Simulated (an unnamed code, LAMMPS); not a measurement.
# Which site? S in place of O in glassy 43SiO2-29B2O3-14K2O-14Al2O3 (mol %) (81 atoms): runs compared

At which site of glassy 43SiO2-29B2O3-14K2O-14Al2O3 (mol %) (81 atoms) does S in place of O cost least, and what about the site decides it?

Computed with the unnamed code: Kohn-Sham DFT, r2SCAN, PAW (set soft_2), plane waves.

### 1. The cell as built

The cell holds 81 atoms: 9 Si, 12 B, 6 K, 6 Al and 48 O. Cell: a = 10.172 Å, b = 10.172 Å, c = 10.172 Å, α = 90.0°, β = 90.0°, γ = 90.0°. 81 atoms (9 Si, 12 B, 6 K, 6 Al, 48 O) placed at random at 2.31 g/cm³, melted at 3000 K for 20 ps at fixed volume with the Buckingham and Coulomb pair potential of Guillot and Sator (Geochim. Cosmochim. Acta 71, 1249 (2007)) with the boron terms of Wang et al. (J. Non-Cryst. Solids 498, 294 (2018)). Quenched from 3000 K to 300 K at 10 K/ps and fixed volume, held 10 ps at zero pressure.

What the set-up can't give: The quench rate of 10 K/ps far exceeds what a furnace or splat quench reaches, so expect more defects and frozen-in strain than in a real sample. The network of bonds at the start is that of the classical potential that made the cell, and needn't be the one that DFT or experiment would give. The Brillouin zone is sampled at Γ only, in a cell whose shortest periodic width is 10 Å.

### 2. The reference run

The reference is a single point at the end of the relaxation.

Every defect cell starts from the geometry of this run and is relaxed in the fixed cell.

Its input, with most atom lines left out:

```yaml
crystal:
  lattice:
    - [10.17169, 0.0, 0.0]
    - [0.0, 10.17169, 0.0]
    - [0.0, 0.0, 10.17169]
  atoms:
    - { symbol: Si, position: [0.99632, 0.33291, 0.56024] }
    - { symbol: Si, position: [0.81432, 0.5231, 0.73584] }
    - { symbol: Si, position: [0.26475, 0.88588, 0.22647] }
    - { symbol: Si, position: [0.81815, 0.26397, 0.16577] }
    - { symbol: Si, position: [0.51244, 0.6546, 0.07418] }
    - { symbol: Si, position: [0.04322, 0.69258, 0.86582] }
    - { symbol: Si, position: [0.66871, 0.79309, 0.3082] }
    [... atom lines 8 to 81 left out ...]
kpoints:
  mp_grid: { grid: [1, 1, 1] }
hamiltonian:
  xc: r2scan
scf:
  occupations: { method: gaussian, width: 0.025 }
output:
  forces: true
  stress: true
  populations: true
  dos:
    method: { smearing: { sigma: 0.08 } }
    de: 0.1
    projected: { site_lists: { Al: [Al], B: [B], K: [K], O: [O], Si: [Si] } }
  eigenvalues: true
  write_density: true
  write_potential: true
  volumetric_format: npy
```

| Item | Value |
| --- | --- |
| free energy per atom | -586.6381 eV/atom |
| r.m.s. force component | 0.01331 eV/Å |
| pressure | -1.758 GPa |

Filled and empty levels are parted by 4.53 eV (at Γ alone); a semilocal functional tends to put such gaps too low. In a disordered cell it changes from sample to sample, and tail or defect levels can set it.

### 3. The runs

Each row is one run, on 4 threads of AMD EPYC 7R13 (Zen 3), shared host. The free energy is the program's total, comparable only between runs with the same functional, potentials and atoms.

```tsv
run	atoms	outcome	ionic steps, all passes	free energy (eV)	time	host memory (GiB)
Single point at the start	81	converged	-	-47509.004	24 s	2.6
Relaxation	81	converged	16	-47517.688	4.9 min	2.6
Single point at the relaxed geometry	81	converged	-	-47517.688	34 s	2.6
S on a site of O, site O41	81	cut at the time limit	14	-47853.458	14 min	3.7
S on a site of O, site O74	81	cut at the time limit	10	-47854.016	11 min	3.7
S on a site of O, site O63	81	cut at the time limit	7	-47853.607	8.2 min	3.7
```

In some runs the program notes that the exchange-correlation potential is rough where the density is thin.

Local excerpt of 13 atoms (numbers count through the whole input) about site O74, the cheapest one, where its relaxation stopped; x, y, z are measured from there.

```tsv
atom	x	y	z	distance (Å)	bonds
S74	-0.43	0.37	0.20	0.60	5
Si6	0.01	-1.62	0.57	1.71	4
B16	0.76	0.82	-1.57	1.93	4
O54	1.16	-0.38	-2.23	2.54	2
O52	1.86	1.44	-0.95	2.54	3
O57	1.22	-2.36	-0.13	2.66	3
O62	-1.37	-2.36	-0.01	2.73	4
O47	-0.17	1.68	-2.17	2.74	3
O44	0.05	-1.87	2.20	2.89	4
K26	0.90	2.26	2.08	3.20	7
K25	-2.51	-0.15	-2.06	3.25	8
B12	0.77	-1.48	-2.89	3.33	3
K23	-2.62	-0.93	1.93	3.39	8
```

The column of bonds counts only the pairs O-B within 1.83 Å, O-Si within 2.08 Å, O-Al within 2.19 Å, O-K within 3.48 Å, B-S within 2.31 Å, Si-S within 2.48 Å, K-S within 3.60 Å; other neighbours, such as metal atoms beside each other in a compound, aren't counted, and periodic images can show an atom twice.

### 4. The sites compared

All these cells hold the same atoms, so their energies can be compared with no chemical potential.

```tsv
site	neighbours	mean distance (Å)	atoms within 6 Å	energy over the best site (eV)	before relaxation (eV)	gain on relaxing (eV)
O74 *	K3SiB	2.44	69	0.00	0.00	7.44
O63 *	KSiB	2.02	70	0.41	0.78	7.81
O41 *	B2	1.43	73	0.56	1.28	8.16
```

* The relaxation didn't finish, so this cell's energy would fall further, and differences against it can move either way. Neighbours are those of the relaxed host within 1.83 Å (O-B), 2.08 Å (O-Si), 2.19 Å (O-Al), 3.33 Å (O-K); other pairs aren't counted.

### 5. What came out

The cheapest site is O74 (5 neighbours, K3SiB, relaxation unfinished); the dearest, O41 (2 neighbours, B2, relaxation unfinished), costs 0.56 eV more. By coordination the energies over the best site are 0.56 eV with 2 neighbours, 0.41 eV with 3 neighbours and 0.00 eV with 5 neighbours. Relaxation gains 7.4 to 8.2 eV and leaves the best site the same.

Caveats: Defects are neutral and interact with their images. The reference ran with gaussian smearing of 0.025 eV, but 3 of the 3 defect cells with fermi-dirac smearing of 0.025 eV, spin polarised. In a disordered cell the relaxation can also rearrange atoms far from the site. In the spin-polarised runs the search for a state of lower energy was switched off. Only 3 of the 48 O sites were tried; unless symmetry makes the others alike to these, a cheaper one may exist. The pressure of -1.8 GPa means that a free cell would contract at this level.

The DFT runs together took 39 min of wall time.

[Logs are printed without paths, hosts, clocks, repeated set-up lines and the standing remarks that a program may print on its own settings, such as how far it seeks lower states.]

[Hosts, paths, dates, database ids (printed as entryN), source tags and the programs' standing remarks are cut or masked in the printed files.]
